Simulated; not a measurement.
## LiF (Griceite, Fm-3m): optical mode 2 T1u, doublet against strain, fitted and tested on a withheld row

System: LiF (Griceite, Fm-3m), 1 Li and 1 F in the cell. From the study “LiF (Griceite, Fm-3m) under uniaxial strain along [001]”.

Method: DFT LDA, scalar-relativistic, plane waves, PAW; PAW set soft_1. Settings shared by all rows: cutoff 420 eV. These are harmonic frequencies at zero temperature: anharmonic shifts, linewidths and thermal expansion are left out. The PAW files were made for PBE; the program adapts parts of them to the functional of the run, but their partial waves stay those of PBE, an approximation that was not tested in this session. Only the zone centre was solved, so an instability at another wavevector cannot show here.

Without the LO-TO term; optical modes are counted from below at rest and tracked from member to member by their patterns, and modes that stay within 0.3 cm⁻¹ of each other stand once; labels, where given, are those at rest; the edges not held and the atoms are relaxed in each cell.

Computed values, one withheld:

| strain (%) | optical mode 2 T1u, doublet (cm⁻¹) |
| --- | --- |
| -4 | 293.46 |
| -3 | 306.73 |
| -2 | 318.65 |
| -1 | 329.41 |
| 0 | 339.07 |
| 1 | ? |
| 2 | 356.25 |
| 3 | 363.83 |
| 4 | 370.85 |

Q: What optical mode 2 T1u, doublet should the row at strain = 1 % hold? Fit a suitable law to the other rows.

**Law.** A mode that keeps its pattern shifts smoothly with strain, linearly at first; a cubic holds the slope and its change. In symbols, ω = c0 + c1 x + c2 x² + c3 x³, x in %, with optical mode 2 T1u, doublet in cm⁻¹.

**Fit.** Least squares on 8 rows gives c0 = 339.164, c1 = 9.3092, c2 = -0.43614 and c3 = 0.022818.

| strain (%) | computed | fit | computed − fit |
| --- | --- | --- | --- |
| -4 | 293.46 | 293.489 | -0.029 |
| -3 | 306.73 | 306.695 | 0.035 |
| -2 | 318.65 | 318.618 | 0.032 |
| -1 | 329.41 | 329.396 | 0.014 |
| 0 | 339.07 | 339.164 | -0.094 |
| 2 | 356.25 | 356.220 | 0.030 |
| 3 | 363.83 | 363.782 | 0.048 |
| 4 | 370.85 | 370.883 | -0.033 |

At zero strain the mode shifts by 9.31 cm⁻¹, or 2.74 %, for each percent of strain.

**Prediction.** At strain = 1 % the law predicts 348.060 cm⁻¹. The computed value is 348.05 cm⁻¹, 0.010 below the prediction (under 0.1 % of it). The row lies between fitted rows, so this is an interpolation. The miss is smaller than the rms residual of the fit, 0.045.

Measured cost of this study's runs, whether or not they are used above (LDA, LiF, 2 atoms, cutoff 420 eV), all on 4 threads of Arm Neoverse V1, shared host:

| run | k-mesh | runs | wall time |
| --- | --- | --- | --- |
| cell relaxation | 10×10×10 | 2 | 0.58 to 1.7 s each |
| cell relaxation | 12×12×12 | 9 | 1.1 to 3.1 s each |
| DFPT phonons | 12×12×12 | 9 | 4 to 10 s each |

[Hosts, paths, dates, database ids (printed as entryN), source tags and the programs' standing remarks are cut or masked in the printed files.]
